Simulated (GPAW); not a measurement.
# CuCl (Nantokite): dielectric function

Wanted: the dielectric function of CuCl (Nantokite), with cost.

Program: GPAW 26.7.0. Level of theory: PBE and many-body steps on it, plane waves. Results are calculated unless marked as measured.

The database entry behind the starting cell differs from later determinations by our own check (0.1 to 0.3 % short, probably kX units), so it need not match the best structure at ambient conditions.

**1. Set-up**

The structure is cubic, space group F-43m (No. 216). Conventional cell: a = 5.406 Å, b = 5.406 Å, c = 5.406 Å, α = 90.00°, β = 90.00°, γ = 90.00°. Nearest to Cu lie 4 Cl at 2.34 Å. Nearest to Cl lie 4 Cu at 2.34 Å. Farther neighbours and most contacts between anions are not listed.

Structure file:

```xyz
2
Lattice="0.0000 2.7028 2.7028 2.7028 0.0000 2.7028 2.7028 2.7028 0.0000" Properties=species:S:1:pos:R:3 pbc="T T T"
Cu    0.0000    0.0000    0.0000
Cl    1.3514    1.3514    1.3514
```

The cell and positions come from the Crystallography Open Database and are kept as given unless a step says otherwise.

**2. Empty states on the mesh, 10×10×10 mesh, 52 bands**

This step: GPAW 26.7.0; DFT, PBE, plane waves, PAW.

The sums over transitions need many empty states on a uniform mesh; this step solves for them.

Contents of run.py:

```python
import json
import numpy as np
from gpaw.mpi import world
from gpaw import GPAW

calc = GPAW('gs.gpw').fixed_density(kpts={'size': (10, 10, 10), 'gamma': True},
    nbands=60,
    convergence={'bands': 52},
    txt='nscf.txt')
calc.write('full.gpw', mode='all')
res = {}
kpts = calc.get_ibz_k_points()
res['kpts'] = kpts
res['eigenvalues'] = [calc.get_eigenvalues(kpt=k) for k in range(len(kpts))]
res['n_electrons'] = calc.get_number_of_electrons()

if world.rank == 0:
    with open('result.json', 'w') as f:
        json.dump(res, f, default=lambda x: x.tolist())
```

On the command line:

```sh
> mpirun -n 4 gpaw python run.py
```

Numbers of over 12 decimals in the logs are rounded to 6 here.

Log:

```text
Diagonalizing LCAO Hamiltonian
Converting LCAO to pw mode
convergence criteria:
- Maximum integral of absolute [eigenst]ate change: 4e-08 eV^2 / valence electron
maximum number of iterations: 100

SCF iterations
|iter     |     time |      energy | eigst |  dens |
|iter:   1|  |             | +4.07 |       |
|iter:   2|  |             | +2.74 |       |
|iter:   3|  |             | +1.55 |       |
[...]
|iter:  10|  |             | -6.79 |       |
|iter:  11|  |             | -7.36 |       |
|iter:  12|  |             | -7.87c|       |
SCF steps: 12
  __  _  _
 | _ |_)|_||  |
 |__||  | ||/\| - 26.7.0

Input parameters:
  mode=PW(ecut=600.0),
  convergence={'bands': 52},
  gpts=array([24, 24, 24]),
  kpts=MonkhorstPack(size=(10, 10, 10), gamma=True),
  maxiter=100,
  nbands=60,
  occupations=Occupations(name='fermi-dirac', width=0.001, fixmagmom=False),
  parallel={},
  xc=XC(name='PBE')
# Writing to full.gpw (mode='all')
  [... matrices ...]

timing:  # [seconds]
  Total: 0.062  # ━━━━━━━━━━━━━━━━━━━━━━━━━━━━━━━━━━━━━━━━━━━━━━━━━━━━━━━━━━━
```

Run time: 27 s. Hardware: 4 MPI ranks of Arm Neoverse V1, shared host; peak memory 0.75 GiB.

Numbers from this step:

- gap: 0.5426 eV
- k of the valence top: 0, 0, 0
- k of the conduction bottom: 0, 0, 0
- least direct gap: 0.5426 eV
- k points computed: 47
- lowest point of the top converged band, above the valence top: 49.81 eV

On this mesh the gap is 0.543 eV.

**3. RPA response**

The response function is computed on a frequency grid, with local fields up to the given cutoff.

This step: linear response, RPA, on PBE, plane waves, PAW.

Contents of run.py:

```python
import json
import numpy as np
from gpaw.mpi import world
from gpaw.response.df import DielectricFunction

df = DielectricFunction('full.gpw',
    ecut=50,
    nbands=52,
    eta=0.2,
    frequencies={'type': 'nonlinear', 'domega0': 0.05, 'omega2': 10.0},
    intraband=False,
    txt='df.txt')
res = {'optical': {}, 'eels': []}
for d in 'x':
    y0, y = df.get_dielectric_function(direction=d, xc='RPA', filename=None)
    res['optical'][d] = [y0.real, y0.imag, y.real, y.imag]
res['w'] = df.get_frequencies()
for q_c in [[0.1, 0, 0], [0.2, 0, 0], [0.5, 0, 0], [0.8, 0, 0], [1.2, 0, 0]]:
    res['eels'].append(df.get_eels_spectrum(q_c=q_c, xc='RPA', filename=None))

if world.rank == 0:
    with open('result.json', 'w') as f:
        json.dump(res, f, default=lambda x: x.tolist())
```

On the command line:

```sh
> mpirun -n 4 gpaw python run.py
```

Log:

```text
Using integrator: PointIntegrator
NonLinearFrequencyDescriptor(from 0.000 to 73.944 eV, 365 points)
Nonperiodic BCs:  [False False False]
Using integrator: PointIntegrator
NonLinearFrequencyDescriptor(from 0.000 to 73.944 eV, 365 points)
Nonperiodic BCs:  [False False False]

Calculating chi0 body with:
    Ground state adapter containing:
    Number of spins: 1
    Number of kpoints: 1000
    Number of irreducible kpoints: 47
    Number of completely occupied states: 9
    Number of partially occupied states: 9
    Occupied states memory: 1.8984375 M / cpu

    Linear response parametrization:
    q_c: [0.0, 0.0, 0.0]
    Number of frequency points: 365
    Planewave cutoff: 50.0
    Number of bands: 52
    Number of planewaves: 27
    Broadening (eta): 0.2
    comm.size: 4
    kncomm.size: 4
    blockcomm.size: 1

    Memory estimate of potentially large arrays:
        chi0_wGG: 4.060135 M / cpu
Integrating chi0 body.

Symmetries of q_c:
    Direct symmetries (Uq -> q): 24
    Indirect symmetries (TUq -> q): 24
In total 48 allowed symmetries.

  [... matrices ...]
47 groups of equivalent kpoints. 95.3% reduction.

Integral kind: spectral function

Calculating chi0 optical extensions with:
    Ground state adapter containing:
    Number of spins: 1
    Number of kpoints: 1000
    Number of irreducible kpoints: 47
    Number of completely occupied states: 9
    Number of partially occupied states: 9
    Occupied states memory: 1.8984375 M / cpu

    Linear response parametrization:
    Number of frequency points: 365
    Planewave cutoff: 50.0
    Number of bands: 52
    Number of planewaves: 27
    Broadening (eta): 0.2
Integrating chi0 head and wings.

Symmetries of q_c:
    Direct symmetries (Uq -> q): 24
    Indirect symmetries (TUq -> q): 24
In total 48 allowed symmetries.

  [... matrices ...]
47 groups of equivalent kpoints. 95.3% reduction.

Integral kind: spectral function wings

Calculating chi0 body with:
    Ground state adapter containing:
    Number of spins: 1
    Number of kpoints: 1000
    Number of irreducible kpoints: 47
    Number of completely occupied states: 9
    Number of partially occupied states: 9
    Occupied states memory: 1.8984375 M / cpu

    Linear response parametrization:
    q_c: [0.1, 0.0, 0.0]
    Number of frequency points: 365
    Planewave cutoff: 50.0
    Number of bands: 52
    Number of planewaves: 27
    Broadening (eta): 0.2
    comm.size: 4
    kncomm.size: 4
    blockcomm.size: 1

    Memory estimate of potentially large arrays:
        chi0_wGG: 4.060135 M / cpu
Integrating chi0 body.

Symmetries of q_c:
    Direct symmetries (Uq -> q): 6
    Indirect symmetries (TUq -> q): 0
In total 6 allowed symmetries.

  [... matrices ...]
220 groups of equivalent kpoints. 78.0% reduction.

Integral kind: spectral function

[... 4 further calls ...]
```

Run time: 35 s. Hardware: 4 MPI ranks; peak memory 1.1 GiB.

Numbers from this step:

```
ε at zero frequency           : 5.405
the same without local fields : 5.787
```

The static value is 5.41.

The ε₂ has structure finer than the step of the table below, so its rows give means over 1 eV, whole bins alone (the curve runs from 0 to 39.8 eV). Peaks (eV: height): xx, no local fields 6.2: 4.47, 8.6: 5.26, 12.0: 3.56; xx, local fields 6.0: 3.76, 8.8: 4.50, 12.4: 2.41.

RPA, broadening 0.2 eV. Table of ε₂ by photon energy; means over each step:

| photon energy (eV) | xx, no local fields | xx, local fields |
| --- | --- | --- |
| 1 | 0.973 | 1.01 |
| 2 | 0.975 | 1.02 |
| 3 | 1.21 | 1.24 |
| 4 | 1.72 | 1.70 |
| 5 | 2.67 | 2.41 |
| 6 | 4.04 | 3.45 |
| 7 | 4.23 | 3.38 |
| 8 | 5.08 | 4.18 |
| 9 | 4.66 | 3.99 |
| 10 | 3.62 | 2.59 |
| 11 | 2.96 | 2.00 |
| 12 | 3.10 | 2.11 |
| 13 | 2.01 | 2.00 |
| 14 | 1.35 | 1.37 |
| 15 | 1.09 | 0.968 |
| 16 | 0.982 | 0.822 |
| 17 | 0.914 | 0.729 |
| 18 | 0.849 | 0.706 |
| 19 | 0.727 | 0.646 |
| 20 | 0.606 | 0.670 |
| 21 | 0.431 | 0.594 |
| 22 | 0.356 | 0.501 |
| 23 | 0.300 | 0.489 |
| 24 | 0.213 | 0.441 |
| 25 | 0.173 | 0.359 |
| 26 | 0.180 | 0.305 |
| 27 | 0.156 | 0.275 |
| 28 | 0.130 | 0.333 |
| 29 | 0.133 | 0.303 |
| 30 | 0.138 | 0.310 |
| 31 | 0.118 | 0.266 |
| 32 | 0.104 | 0.210 |
| 33 | 0.120 | 0.199 |
| 34 | 0.119 | 0.174 |
| 35 | 0.0950 | 0.138 |
| 36 | 0.0728 | 0.103 |
| 37 | 0.0707 | 0.0861 |
| 38 | 0.0735 | 0.0843 |
| 39 | 0.0650 | 0.0796 |

The loss function, xx has structure finer than the step of the table below, so its rows give means over 1 eV, whole bins alone (the curve runs from 0 to 39.8 eV). Peaks (eV: height): 16.2: 1.16, 21.0: 1.16, 23.6: 1.07, 30.4: 0.685.

Optical limit, local fields. Table of loss function, xx by energy loss; means over each step:

| energy loss (eV) | loss function, xx |
| --- | --- |
| 1 | 0.0434 |
| 2 | 0.0508 |
| 3 | 0.0573 |
| 4 | 0.0746 |
| 5 | 0.0966 |
| 6 | 0.132 |
| 7 | 0.162 |
| 8 | 0.185 |
| 9 | 0.246 |
| 10 | 0.393 |
| 11 | 0.485 |
| 12 | 0.437 |
| 13 | 0.500 |
| 14 | 0.728 |
| 15 | 1.03 |
| 16 | 1.14 |
| 17 | 1.13 |
| 18 | 1.05 |
| 19 | 1.01 |
| 20 | 0.983 |
| 21 | 1.11 |
| 22 | 1.06 |
| 23 | 0.954 |
| 24 | 1.02 |
| 25 | 0.963 |
| 26 | 0.734 |
| 27 | 0.598 |
| 28 | 0.619 |
| 29 | 0.629 |
| 30 | 0.633 |
| 31 | 0.619 |
| 32 | 0.501 |
| 33 | 0.451 |
| 34 | 0.400 |
| 35 | 0.319 |
| 36 | 0.224 |
| 37 | 0.171 |
| 38 | 0.156 |
| 39 | 0.143 |

The -Im 1/eps(q) has structure finer than the step of the table below, so its rows give means over 2 eV, whole bins alone (the curve runs from 0 to 39.8 eV). Peaks (eV: height): q = 0.201 1/A 16.4: 1.09, 21.0: 1.11, 23.8: 1.04; q = 0.403 1/A 16.4: 1.04, 21.0: 1.08, 23.8: 1.07; q = 1.007 1/A 16.4: 0.631, 24.0: 0.979; q = 1.611 1/A 24.4: 0.670, 30.4: 0.706; q = 2.416 1/A 31.4: 0.450, 38.8: 0.399.

RPA, local fields; q along the first reciprocal vector. -Im 1/eps(q) against energy loss; means over each step:

| energy loss (eV) | q = 0.201 1/A | q = 0.403 1/A | q = 1.007 1/A | q = 1.611 1/A | q = 2.416 1/A |
| --- | --- | --- | --- | --- | --- |
| 2 | 0.0420 | 0.0298 | 0.00607 | 0.00891 | 0.00702 |
| 4 | 0.0662 | 0.0591 | 0.0364 | 0.0317 | 0.0225 |
| 6 | 0.124 | 0.116 | 0.0832 | 0.0710 | 0.0468 |
| 8 | 0.177 | 0.171 | 0.125 | 0.0932 | 0.0629 |
| 10 | 0.363 | 0.345 | 0.233 | 0.137 | 0.0896 |
| 12 | 0.435 | 0.411 | 0.286 | 0.175 | 0.101 |
| 14 | 0.677 | 0.637 | 0.436 | 0.238 | 0.130 |
| 16 | 1.02 | 0.938 | 0.555 | 0.250 | 0.118 |
| 18 | 0.987 | 0.879 | 0.470 | 0.239 | 0.124 |
| 20 | 0.960 | 0.922 | 0.638 | 0.282 | 0.130 |
| 22 | 1.02 | 1.00 | 0.813 | 0.412 | 0.162 |
| 24 | 0.993 | 1.02 | 0.912 | 0.585 | 0.228 |
| 26 | 0.790 | 0.838 | 0.833 | 0.597 | 0.251 |
| 28 | 0.630 | 0.666 | 0.739 | 0.644 | 0.305 |
| 30 | 0.640 | 0.635 | 0.657 | 0.676 | 0.365 |
| 32 | 0.539 | 0.524 | 0.559 | 0.616 | 0.399 |
| 34 | 0.474 | 0.469 | 0.494 | 0.573 | 0.376 |
| 36 | 0.305 | 0.326 | 0.398 | 0.457 | 0.364 |
| 38 | 0.220 | 0.236 | 0.307 | 0.397 | 0.365 |

**4. ALDA response**

This step: linear response, ALDA, on PBE, plane waves, PAW.

Edit run.py of step 3 so:

```diff
@@ -14,7 +14,7 @@
 for d in 'x':
-    y0, y = df.get_dielectric_function(direction=d, xc='RPA', filename=None)
+    y0, y = df.get_dielectric_function(direction=d, xc='ALDA', filename=None)
     res['optical'][d] = [y0.real, y0.imag, y.real, y.imag]
 res['w'] = df.get_frequencies()
-for q_c in [[0.1, 0, 0], [0.2, 0, 0], [0.5, 0, 0], [0.8, 0, 0], [1.2, 0, 0]]:
-    res['eels'].append(df.get_eels_spectrum(q_c=q_c, xc='RPA', filename=None))
+for q_c in [[0.5, 0, 0]]:
+    res['eels'].append(df.get_eels_spectrum(q_c=q_c, xc='ALDA', filename=None))
```

On the command line:

```sh
> mpirun -n 4 gpaw python run.py
```

Log:

```text
Using integrator: PointIntegrator
NonLinearFrequencyDescriptor(from 0.000 to 73.944 eV, 365 points)
Nonperiodic BCs:  [False False False]
Using integrator: PointIntegrator
NonLinearFrequencyDescriptor(from 0.000 to 73.944 eV, 365 points)
Nonperiodic BCs:  [False False False]

Calculating chi0 body with:
    Ground state adapter containing:
    Number of spins: 1
    Number of kpoints: 1000
    Number of irreducible kpoints: 47
    Number of completely occupied states: 9
    Number of partially occupied states: 9
    Occupied states memory: 1.8984375 M / cpu

    Linear response parametrization:
    q_c: [0.0, 0.0, 0.0]
    Number of frequency points: 365
    Planewave cutoff: 50.0
    Number of bands: 52
    Number of planewaves: 27
    Broadening (eta): 0.2
    comm.size: 4
    kncomm.size: 4
    blockcomm.size: 1

    Memory estimate of potentially large arrays:
        chi0_wGG: 4.060135 M / cpu
Integrating chi0 body.

Symmetries of q_c:
    Direct symmetries (Uq -> q): 24
    Indirect symmetries (TUq -> q): 24
In total 48 allowed symmetries.

  [... matrices ...]
47 groups of equivalent kpoints. 95.3% reduction.

Integral kind: spectral function

Calculating chi0 optical extensions with:
    Ground state adapter containing:
    Number of spins: 1
    Number of kpoints: 1000
    Number of irreducible kpoints: 47
    Number of completely occupied states: 9
    Number of partially occupied states: 9
    Occupied states memory: 1.8984375 M / cpu

    Linear response parametrization:
    Number of frequency points: 365
    Planewave cutoff: 50.0
    Number of bands: 52
    Number of planewaves: 27
    Broadening (eta): 0.2
Integrating chi0 head and wings.

Symmetries of q_c:
    Direct symmetries (Uq -> q): 24
    Indirect symmetries (TUq -> q): 24
[...]
(0,0)   1.00000000  0.99993278  yes
      (1,-1)  0.00000000  0.00000000  yes
      (1,0)   0.00000000  0.00000000  yes
[...]
In total: 1.000000 of the surface norm square is covered on average
      In total: 1.000000 of the surface norm square could be covered on average

    RSHE of atom 1
      (l,m)   max weight  avg weight  included
[...]
In total: 1.000000 of the surface norm square is covered on average
      In total: 1.000000 of the surface norm square could be covered on average

  [... matrices ...]

Calculating chi0 body with:
    Ground state adapter containing:
    Number of spins: 1
    Number of kpoints: 1000
    Number of irreducible kpoints: 47
    Number of completely occupied states: 9
    Number of partially occupied states: 9
    Occupied states memory: 1.8984375 M / cpu

    Linear response parametrization:
    q_c: [0.5, 0.0, 0.0]
    Number of frequency points: 365
    Planewave cutoff: 50.0
    Number of bands: 52
    Number of planewaves: 34
    Broadening (eta): 0.2
    comm.size: 4
    kncomm.size: 4
    blockcomm.size: 1

    Memory estimate of potentially large arrays:
        chi0_wGG: 6.438293 M / cpu
Integrating chi0 body.

Symmetries of q_c:
    Direct symmetries (Uq -> q): 6
    Indirect symmetries (TUq -> q): 6
In total 12 allowed symmetries.

  [... matrices ...]
116 groups of equivalent kpoints. 88.4% reduction.

Integral kind: spectral function

Calculating ALDA kernel
Calculating f(G)
    Calculating PAW corrections

    RSHE of atom 0
      (l,m)   max weight  avg weight  included
[...]
[... further lines of this kind ...]
      In total: 1.000000 of the surface norm square is covered on average
      In total: 1.000000 of the surface norm square could be covered on average

    RSHE of atom 1
      (l,m)   max weight  avg weight  included
[...]
(4,-2)  0.00000000  0.00000000  yes
      (4,-1)  0.00000000  0.00000000  yes
      In total: 1.000000 of the surface norm square is covered on average
      In total: 1.000000 of the surface norm square could be covered on average
```

Run time: 11 s. Hardware: 4 MPI ranks; peak memory 1.1 GiB.

Numbers from this step:

- ε at zero frequency: 5.522
- the same without local fields: 5.787

The static value is 5.52.

The ε₂ has structure finer than the step of the table below, so its rows give means over 1 eV, whole bins alone (the curve runs from 0 to 39.8 eV). Peaks (eV: height): xx, no local fields 6.2: 4.47, 8.6: 5.26, 12.0: 3.56; xx, local fields 6.2: 3.94, 8.0: 4.73, 12.2: 2.60.

ALDA, broadening 0.2 eV. Table of ε₂ by photon energy; means over each step:

| photon energy (eV) | xx, no local fields | xx, local fields |
| --- | --- | --- |
| 1 | 0.973 | 1.01 |
| 2 | 0.975 | 1.02 |
| 3 | 1.21 | 1.26 |
| 4 | 1.72 | 1.73 |
| 5 | 2.67 | 2.48 |
| 6 | 4.04 | 3.61 |
| 7 | 4.23 | 3.75 |
| 8 | 5.08 | 4.53 |
| 9 | 4.66 | 3.93 |
| 10 | 3.62 | 2.61 |
| 11 | 2.96 | 2.12 |
| 12 | 3.10 | 2.28 |
| 13 | 2.01 | 2.03 |
| 14 | 1.35 | 1.38 |
| 15 | 1.09 | 0.998 |
| 16 | 0.982 | 0.857 |
| 17 | 0.914 | 0.777 |
| 18 | 0.849 | 0.757 |
| 19 | 0.727 | 0.689 |
| 20 | 0.606 | 0.709 |
| 21 | 0.431 | 0.609 |
| 22 | 0.356 | 0.535 |
| 23 | 0.300 | 0.524 |
| 24 | 0.213 | 0.446 |
| 25 | 0.173 | 0.345 |
| 26 | 0.180 | 0.309 |
| 27 | 0.156 | 0.299 |
| 28 | 0.130 | 0.306 |
| 29 | 0.133 | 0.249 |
| 30 | 0.138 | 0.242 |
| 31 | 0.118 | 0.195 |
| 32 | 0.104 | 0.149 |
| 33 | 0.120 | 0.151 |
| 34 | 0.119 | 0.138 |
| 35 | 0.0950 | 0.109 |
| 36 | 0.0728 | 0.0821 |
| 37 | 0.0707 | 0.0737 |
| 38 | 0.0735 | 0.0750 |
| 39 | 0.0650 | 0.0695 |

**5. RPA response, local-field cutoff (10×10×10 mesh, 52 bands, screening to 5 eV, broadening 0.2 eV)**

This step: linear response, RPA, on PBE, plane waves, PAW.

Edit run.py of step 4 so:

```diff
@@ -6,3 +6,3 @@
 df = DielectricFunction('full.gpw',
-    ecut=50,
+    ecut=5,
     nbands=52,
@@ -14,3 +14,3 @@
 for d in 'x':
-    y0, y = df.get_dielectric_function(direction=d, xc='ALDA', filename=None)
+    y0, y = df.get_dielectric_function(direction=d, xc='RPA', filename=None)
     res['optical'][d] = [y0.real, y0.imag, y.real, y.imag]
@@ -18,3 +18,3 @@
 for q_c in [[0.5, 0, 0]]:
-    res['eels'].append(df.get_eels_spectrum(q_c=q_c, xc='ALDA', filename=None))
+    res['eels'].append(df.get_eels_spectrum(q_c=q_c, xc='RPA', filename=None))
```

On the command line:

```sh
> mpirun -n 4 gpaw python run.py
```

Log:

```text
Using integrator: PointIntegrator
NonLinearFrequencyDescriptor(from 0.000 to 73.944 eV, 365 points)
Nonperiodic BCs:  [False False False]
Using integrator: PointIntegrator
NonLinearFrequencyDescriptor(from 0.000 to 73.944 eV, 365 points)
Nonperiodic BCs:  [False False False]

Calculating chi0 body with:
    Ground state adapter containing:
    Number of spins: 1
    Number of kpoints: 1000
    Number of irreducible kpoints: 47
    Number of completely occupied states: 9
    Number of partially occupied states: 9
    Occupied states memory: 1.8984375 M / cpu

    Linear response parametrization:
    q_c: [0.0, 0.0, 0.0]
    Number of frequency points: 365
    Planewave cutoff: 5.0
    Number of bands: 52
    Number of planewaves: 1
    Broadening (eta): 0.2
    comm.size: 4
    kncomm.size: 4
    blockcomm.size: 1

    Memory estimate of potentially large arrays:
        chi0_wGG: 0.00556946 M / cpu
Integrating chi0 body.

Symmetries of q_c:
    Direct symmetries (Uq -> q): 24
    Indirect symmetries (TUq -> q): 24
In total 48 allowed symmetries.

  [... matrices ...]
47 groups of equivalent kpoints. 95.3% reduction.

Integral kind: spectral function

Calculating chi0 optical extensions with:
    Ground state adapter containing:
    Number of spins: 1
    Number of kpoints: 1000
    Number of irreducible kpoints: 47
    Number of completely occupied states: 9
    Number of partially occupied states: 9
    Occupied states memory: 1.8984375 M / cpu

    Linear response parametrization:
    Number of frequency points: 365
    Planewave cutoff: 5.0
    Number of bands: 52
    Number of planewaves: 1
    Broadening (eta): 0.2
Integrating chi0 head and wings.

Symmetries of q_c:
    Direct symmetries (Uq -> q): 24
    Indirect symmetries (TUq -> q): 24
In total 48 allowed symmetries.

  [... matrices ...]
47 groups of equivalent kpoints. 95.3% reduction.

Integral kind: spectral function wings

Calculating chi0 body with:
    Ground state adapter containing:
    Number of spins: 1
    Number of kpoints: 1000
    Number of irreducible kpoints: 47
    Number of completely occupied states: 9
    Number of partially occupied states: 9
    Occupied states memory: 1.8984375 M / cpu

    Linear response parametrization:
    q_c: [0.5, 0.0, 0.0]
    Number of frequency points: 365
    Planewave cutoff: 5.0
    Number of bands: 52
    Number of planewaves: 2
    Broadening (eta): 0.2
    comm.size: 4
    kncomm.size: 4
    blockcomm.size: 1

    Memory estimate of potentially large arrays:
        chi0_wGG: 0.022278 M / cpu
Integrating chi0 body.

Symmetries of q_c:
    Direct symmetries (Uq -> q): 6
    Indirect symmetries (TUq -> q): 6
In total 12 allowed symmetries.

  [... matrices ...]
116 groups of equivalent kpoints. 88.4% reduction.

Integral kind: spectral function
```

Elapsed: 9.9 s, on 4 MPI ranks; peak memory 1 GiB; 39 s of CPU time.

Numbers from this step:

| Property | Result |
| --- | --- |
| ε at zero frequency | 5.787 |
| the same without local fields | 5.787 |

The static value is 5.79.

(Continued in part 2 of 2.)

[Paths, hosts, dates, memory and timing lines, banners, echoed tables and standing remarks are left out of the program output.]

[Logs are printed without paths, hosts, clocks, repeated set-up lines and the standing remarks that a program may print on its own settings, such as how far it seeks lower states.]

[Runs of the session that timed out or met a known fault of the program may be left out.]

[Hosts, paths, dates, database ids (printed as entryN), source tags and the programs' standing remarks are cut or masked in the printed files.]
